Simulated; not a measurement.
# Sn_P (site 2) in SnP2O7 (P-1), charge −1, part 2 of 2

Wanted: the geometry of Sn_P (site 2) at charge −1 in SnP2O7 (P-1), and the states that it brings. We take a cell of 80 host atoms with 1 P taken out and 1 Sn put in.

Plane-wave PAW DFT, PBEsol; relaxation and single points of a defect supercell at fixed charge in a uniform background.

So far: The structure; Relaxing the atoms, PBEsol.

## Step 3: Levels and charges at this geometry

Level of this step: plane-wave PAW DFT, PBEsol; single point of a charged defect supercell on the structure relaxed with PBEsol.

The relaxed structure is kept and the sampling changed to a 2×2×2 shifted mesh. This run also reports how far each state near the gap is spread.

The sampling is now a 2×2×2 shifted mesh.

File qm1.point/input.yaml:

```yaml
crystal:
  checkpoint: "../qm1.relax.run"
  host: checkpoint
total_charge: -1
basis:
  ecutwfc: 420
  xc_grid: 2
hamiltonian:
  xc: pbesol
kpoints:
  mp_grid: { grid: [2, 2, 2], shift: [0.5, 0.5, 0.5] }
scf:
  occupations: { method: fermi_dirac, width: 0.01 }
  max_iter: 80
output:
  forces: true
  eigenvalues: true
  charged_corrections:
    epsilon: [2.8, 2.77, 2.75]
    static_epsilon: [[6.3, 0.2, -0.02], [0.2, 6.28, -0.03], [-0.02, -0.03, 6.1]]
    defect_position: [0.638805, 0.205875, 0.682762]
  eigenstates: { localisation: true }
  populations: true
  band_densities: [{ bands: [v1, v1] }, { bands: [c1, c1] }]
  write_density: true
  write_potential: true
  volumetric_format: npy
  elf: true
checkpoint:
  read: "../qm1.relax.run"
  write: "../qm1.point.run"
  compress: false
  write_wavefunctions: false
  write_every: 100000
```

Run with:

```bash
$ dft run input.yaml --threads 4 --pin off --max-ram 7536MiB --backend cpu --events-out ev --progress --plain --runs-dir out
```

Numbers of over 12 decimals in the logs are rounded to 6 here.

Output:

```text
[...]
crystal.checkpoint: the structure is that of <dir>, a `relax` run, at its step 11: its result, under pbesol at a charge of -1 e; 80 atoms read, 0 with a starting moment; crystal.structure_sha256 for this input is
[...]
Crystal: 80 atoms, lattice volume = 1093.435 Å³
Basis set: ecut = 420 eV, 21345 PW (Γ), exchange–correlation on 192×144×144 points (8 copies of the dense FFT grid, shifted against one another)
Bands: 349, of which v1, the nominal top of the filled ones, is band 269 counted from 1 (268 counted from 0)
Symmetry: 1 space group operations
[...]
k-points: 4 of 8 (time reversal used)
[...]
SCF iter   6: F=-96071.841318 eV  HF=-96071.841318 eV  |F-HF|=2.78e-9  |Δ(HF+E_count)|=   1.92e-7  Δρ=2.15e-6  dr2=4.75e-8  ethr=1.86e-11  ⟨swp⟩=16.0  Hψ=10367  notcnv=0
SCF 1 converged in 6 iterations: F = -96071.841318 eV  dr2 = 4.75e-8
[...]
SCF converged after 6 iterations
Free energy (F): -96071.841318 eV
[...]
Internal energy: -96071.841318 eV  (E = F + TS)
E sigma→0 (E₀):  -96071.841318 eV
Fermi energy:    5.668663 eV
[...]
--- Forces (eV/Å), atoms counted from 1 ---
  atom   1  Sn     0.00170924    -0.00427045    -0.00787050
  atom   2  Sn     0.00068252    -0.00174064    -0.00405526
  [... 4 atoms left out ...]
  atom   7  Sn     0.00286690    -0.00889667    -0.00265794
  atom   8  Sn    -0.00185005    -0.00917454    -0.00619493
  [... 2 atoms left out ...]
  atom  11  Sn     0.00327547    -0.00614089    -0.00881159
  [... 3 atoms left out ...]
  atom  15  P      0.00387010    -0.00151963     0.00786509
  [... 11 atoms left out ...]
  atom  27  O      0.00532833    -0.00484667     0.01002141
  [... 5 atoms left out ...]
  atom  33  O     -0.00244833     0.00155634     0.00088458
  [... 5 atoms left out ...]
  atom  39  O     -0.00089531     0.00448489    -0.00422599
  [... 3 atoms left out ...]
  atom  43  O     -0.00661456    -0.00103519    -0.00618302
  [... 3 atoms left out ...]
  atom  47  O     -0.00109838     0.00338828     0.01036988
  [... 27 atoms left out ...]
  atom  75  O      0.00392905     0.00612184     0.00933726
  [... 5 atoms left out ...]
  max |Σ_I F_I| component: 1.24e-5 eV/Å
--- Charged-cell corrections in eV (Makov–Payne, q = -1.000 e, ε = [2.800, 2.770, 2.750] of the electrons, [[6.300, 0.200, -0.020], [0.200, 6.280, -0.030], [-0.020, -0.030, 6.100]] with the ions) ---
[...]
F Makov-Payne    = n/a  (the rows are of the electrons' constant alone; dft place-levels tells what screens the charge)
[...]
--- Band table (eV) ---
[...]
[... further k-points left out ...]
--- Löwdin populations: 80 sites ---
  site symbol       q [e]
     0     Sn     12.1791
     1     Sn     12.2104
  [... 4 atoms left out ...]
     6     Sn     12.2125
     7     Sn     12.2135
  [... 2 atoms left out ...]
    10     Sn     12.2622
  [... 3 atoms left out ...]
    14      P      2.8176
  [... 11 atoms left out ...]
    26      O      6.7696
  [... 5 atoms left out ...]
    32      O      6.7817
  [... 5 atoms left out ...]
    38      O      6.7628
  [... 3 atoms left out ...]
    42      O      6.8215
  [... 3 atoms left out ...]
    46      O      6.7960
  [... 27 atoms left out ...]
    74      O      6.7993
  [... 5 atoms left out ...]
  spilling = 0.013207 (of n_electrons = 538.000000)
--- Band densities, each state counted as filled ---
  window                                       electrons  max residual (eV)  cut levels
  bands: [v1, v1]                               2.000000             2.8e-9           0
  bands: [c1, c1]                               2.000000             3.2e-4           0
```

Run time: 2.7 min. Hardware: 4 threads of Arm Neoverse V1, shared host; peak memory 5.1 GiB.

The column dr2 measures how far the density is from self-consistency, as an energy; F and HF (Harris–Foulkes) agree once it is small.

Under PBEsol at a 2×2×2 shifted mesh the largest force component on this structure is 0.02 eV/Å.

From eigenstates.tsv, first k-point; energies on the run's zero. The participation number counts the atoms that a state is spread over, of 80; bands count from 0.

| spin | band | energy (eV) | occupation | participation | largest share on | share |
| --- | --- | --- | --- | --- | --- | --- |
| both | 263 | 3.165 | 2.00 | 21.0 | O47 | 0.12 |
| both | 264 | 3.211 | 2.00 | 12.2 | O39 | 0.18 |
| both | 265 | 3.259 | 2.00 | 10.7 | O43 | 0.21 |
| both | 266 | 3.568 | 2.00 | 2.8 | O47 | 0.58 |
| both | 267 | 3.607 | 2.00 | 4.2 | O75 | 0.44 |
| both | 268 | 3.888 | 2.00 | 2.2 | O43 | 0.66 |
| both | 269 | 7.823 | 0.00 | 37.7 | Sn11 | 0.07 |
| both | 270 | 7.915 | 0.00 | 40.7 | Sn3 | 0.08 |
| both | 271 | 8.026 | 0.00 | 30.7 | Sn1 | 0.11 |
| both | 272 | 8.062 | 0.00 | 34.0 | Sn4 | 0.09 |
| both | 273 | 8.209 | 0.00 | 24.0 | Sn1 | 0.12 |

Under PBEsol at the first k-point of a 2×2×2 shifted mesh, the highest filled state is spread over 2 of 80 atoms, and the lowest empty one, 3.94 eV above it, is spread over 38 of 80 atoms.

Valence electrons by atom (Löwdin), nearest atoms first, with the excess over far atoms of the same element, which can also hold differences between inequivalent host sites (the log counts sites from 0):

| atom | distance from the centre (Å) | electrons | excess |
| --- | --- | --- | --- |
| Sn11 | 0.04 | 12.262 | 0.087 |
| O43 | 1.90 | 6.821 | 0.057 |
| O75 | 1.92 | 6.799 | 0.035 |
| O47 | 1.93 | 6.796 | 0.032 |
| O39 | 1.95 | 6.763 | -0.001 |
| O33 | 3.07 | 6.782 | 0.018 |
| P15 | 3.10 | 2.818 | 0.018 |
| O27 | 3.22 | 6.770 | 0.005 |

Smooth density of the highest filled band in the ab plane at fractional z = 0.683, through the centre, with atoms of Sn and P and O within 0.45 Å of it.

Values in units of 1e-2 Å⁻³, 13 rows by 16 columns, each cell a mean:
```
0.0 0.0 0.0 0.0 0.0 0.0 0.2 0.2 0.1 0.3 0.0 0.0 0.0 0.0 0.0 0.0
0.0 0.0 0.0 0.0 0.0 0.1 0.0 0.0 0.3 2.1 0.2 0.0 0.0 0.0 0.0 0.0
0.0 0.0 0.0 0.0 0.0 0.1 0.1 0.0 0.0 0.1 0.0 0.1 0.0 0.0 0.0 0.0
0.0 0.0 0.0 0.0 0.0 0.0 0.0 0.0 0.0 0.0 0.0 0.0 0.0 0.0 0.0 0.0
0.0 0.0 0.0 0.0 0.0 0.0 0.0 0.0 0.0 0.0 0.0 0.0 0.0 0.0 0.0 0.0
0.0 0.0 0.0 0.0 0.0 0.0 0.0 0.0 0.0 0.0 0.0 0.0 0.0 0.0 0.0 0.0
0.0 0.0 0.0 0.0 0.0 0.0 0.0 0.0 0.0 0.3 1.0 0.1 0.0 0.0 0.0 0.0
0.0 0.0 0.0 0.0 0.0 0.4 0.9 0.0 0.1 1.8 4.4 0.2 0.0 0.0 0.0 0.0
0.0 0.1 0.0 0.1 0.4 0.9 2.1 0.7 0.1 2.4 2.1 0.0 0.0 0.0 0.0 0.0
0.0 0.0 0.1 0.3 0.5 0.1 0.9 0.7 0.7 0.3 0.7 0.1 0.0 0.0 0.0 0.0
0.0 0.0 0.0 0.0 0.0 0.0 0.1 2.0 6.5 0.9 1.4 0.2 0.0 0.0 0.0 0.0
0.0 0.0 0.0 0.0 0.0 0.0 0.1 2.3 3.4 0.8 0.2 0.0 0.0 0.0 0.0 0.0
0.0 0.0 0.0 0.0 0.0 0.0 0.0 0.2 0.5 1.1 0.2 0.0 0.0 0.0 0.0 0.0
```
Columns run along a (13.6 Å), rows up along b (10.1 Å). Atoms in or near the plane, at fractional coordinates: Sn at (0.47, 0.99), Sn at (0.97, 0.48), P at (0.14, 0.70), Sn at (0.64, 0.21), P at (0.12, 0.21), P at (0.61, 0.72), O at (0.37, 0.83), O at (0.87, 0.33), O at (0.06, 0.65), O at (0.12, 0.86), O at (0.63, 0.40), O at (0.24, 0.29), O at (0.74, 0.78), O at (0.05, 0.32).

Smooth density of the lowest empty band in the ab plane at fractional z = 0.683, through the centre, with atoms of Sn and P and O within 0.45 Å of it.

Values in units of 1e-2 Å⁻³, 13 rows by 16 columns, each cell a mean:
```
 1.1  0.3  0.0  0.0  0.0  0.2  1.2  0.4  0.6  0.1  0.0  0.0  0.0  0.0  0.1  0.7
 0.4  1.2  0.3  0.1  0.0  0.1  0.4  0.9  0.4  1.0  0.0  0.0  0.0  0.0  0.1  0.3
 0.0  0.6  0.3  0.2  0.0  0.2  0.3  0.1  0.1  0.2  0.2  0.5  0.2  0.1  0.1  0.0
 0.0  0.2  0.3  0.2  0.1  0.2  0.0  0.0  0.0  0.1  0.2  0.6  0.3  0.2  0.1  0.0
 0.5  0.3  0.4  0.1  0.0  0.1  0.0  0.1  0.0  0.2  0.1  0.1  0.0  0.0  0.0  0.1
 0.6  0.3  0.1  0.1  0.0  0.0  0.0  0.4  0.6  0.2  0.1  0.1  0.0  0.0  0.5  1.3
 1.2  0.0  0.0  0.0  0.0  0.0  0.1  0.8  1.2  0.6  0.5  0.2  0.1  0.2  1.7  0.6
 0.8  0.3  0.0  0.0  0.0  0.0  0.0  0.6  0.8  2.9  2.9  0.3  0.1  0.1  1.3  1.4
 0.8  1.0  0.1  0.2  0.1  0.0  0.2  0.1  0.3  2.5  2.4  0.5  0.2  0.3  0.4  0.6
 0.0  0.1  0.2  0.9  0.5  0.2  0.1  0.0  0.5  1.0  0.4  1.6  0.4  0.2  0.1  0.0
 0.0  0.1  0.2  0.1  0.0  0.1  0.0  0.0  0.2  0.5 -0.4  0.9  0.2  0.2  0.1  0.0
 0.1  0.2  0.1  0.1  0.0  0.0  0.1  0.2  0.2  0.3  1.4  0.4  0.1  0.1  0.1  0.1
 0.8  0.2  0.0  0.0  0.0  0.1  0.8  1.0  0.4  0.1  0.3  0.1  0.1  0.0  0.1  0.5
```
Columns run along a (13.6 Å), rows up along b (10.1 Å). Atoms in or near the plane, at fractional coordinates: Sn at (0.47, 0.99), Sn at (0.97, 0.48), P at (0.14, 0.70), Sn at (0.64, 0.21), P at (0.12, 0.21), P at (0.61, 0.72), O at (0.37, 0.83), O at (0.87, 0.33), O at (0.06, 0.65), O at (0.12, 0.86), O at (0.63, 0.40), O at (0.24, 0.29), O at (0.74, 0.78), O at (0.05, 0.32).

Electrostatic potential energy in the ab plane at fractional z = 0.683, through the centre, with atoms of Sn and P and O within 0.45 Å of it. With pseudopotentials it is smooth inside the atoms' cores, unlike the true potential.

Values in eV, 13 rows by 16 columns, each cell a mean:
```
-13   0   9  11  11   7  -7   5  -6   7  11  11  11  11   8  -8
  0 -19 -18  10  11   1  -5  -6  -5 -19   7   8   9  10   5   2
  8 -13 -20   6   9 -17 -11   8   6 -15 -18 -26 -16   5  -1   8
  8 -21 -37  -5   8   5   8  10   7 -24 -33 -14  -7   2   8  11
-11 -22 -26   0   9   9  10   9   7  -1  -3   7   8   7   8   9
 -5   1   6   9  10  10   9   1  -2   6  10  11  11   8   2  -4
 -5   9  10  11  11  11   7  -9 -12   1   7  11  11   8  -7   3
 -7   2  10  11  11  11   7  -3  -7 -15 -25  10  11   8  -6  -4
 -6 -18   2 -12  -5   7 -11   3   6  -4 -13   8  10  -9  -7   2
  7 -17 -31 -28 -15   2   2   9   7  -5   0  -3   8  -3   1  10
  8 -14 -26   1   6   4   9  11   7  -4   7  -4   8   9  10  10
  6   1   4   9  10   8   7   5   7   0  -5   5  10  10   9   7
 -9   4  10  11  11   8  -5  -6  -1   9   9  10  11  11   8  -3
```
Columns run along a (13.6 Å; values clipped at the 3rd and 97th percentile), rows up along b (10.1 Å). Atoms in or near the plane, at fractional coordinates: Sn at (0.47, 0.99), Sn at (0.97, 0.48), P at (0.14, 0.70), Sn at (0.64, 0.21), P at (0.12, 0.21), P at (0.61, 0.72), O at (0.37, 0.83), O at (0.87, 0.33), O at (0.06, 0.65), O at (0.12, 0.86), O at (0.63, 0.40), O at (0.24, 0.29), O at (0.74, 0.78), O at (0.05, 0.32).

From the caveats of place-levels on the PBEsol run of this state at a 2×2×2 shifted mesh, each cut to its opening words:

- charge −1: it parts from the run at its places by a charge that spreads by about 1.8 Å along one vector (1.4 Å or more is wide), by its potential at epsilon [2.8, 2.77, [...]
- charge −1: the far atoms show a dipole or second moment of the defect's charge, for which the correction takes or leaves out 0.077 eV: further moments aren't read, and [...]
- charge −1: its displacements don't fall off away from the defect: farther atoms stand 0.075 Å off the host's places

## Step 4: Outcome

| Item | Value |
| --- | --- |
| charge | −1 |
| total moment | none, the run has no spin polarisation |
| energy gained in the first finished relaxation of this state as set up | 21.88 eV, from the randomly displaced start |
| largest displacement from the ideal sites | 0.49 Å |
| neighbours of Sn11 | O 1.90, O 1.91, O 1.92, O 1.99, O 3.03, P 3.13 Å |
| move of Sn11 off its site | 0.03 Å |
| highest filled state at the first k-point | spread over 2 of 80 atoms |
| lowest empty state at the first k-point | 3.94 eV above it, spread over 38 of 80 atoms |

What this shows: At charge −1 the cell relaxes by 21.88 eV from its start (a figure that depends in part on that start) in its first finished relaxation; after the last one (PBEsol) atoms stand up to 0.49 Å from the ideal sites; at the first k-point the highest filled state is spread over 2 of 80 atoms and the lowest empty one lies 3.94 eV above it. place-levels (PBEsol) holds charge −1 at 0 μB, and puts (0/−1) at 0.95 eV above the valence top, with a gap of 4.17 eV. The energy fell by 21.882 eV from the randomly displaced start; against the sites as typed, O43 ends farthest off, by 0.49 Å, once the mean shift is taken out. Against a neutral run at the same places, place-levels reads the difference in charge as wide (1.84 Å where it is widest against the cell, wide from 1.38 Å); the carrier so read can be that of either run. What this leaves open: PBEsol makes the gap too small and tends to spread out bound carriers; spin–orbit coupling, which can matter with heavy atoms, is left out.

[Logs are printed without paths, hosts, clocks, repeated set-up lines and the standing remarks that a program may print on its own settings, such as how far it seeks lower states.]

[Hosts, paths, dates, database ids (printed as entryN), source tags and the programs' standing remarks are cut or masked in the printed files.]

[A defect's name tells the site on which it was built; relaxed atoms can leave that site.]

[For some hosts the program warned that the k-mesh of the response run may be too coarse for force constants and the static dielectric constant; such warnings are not shown here.]
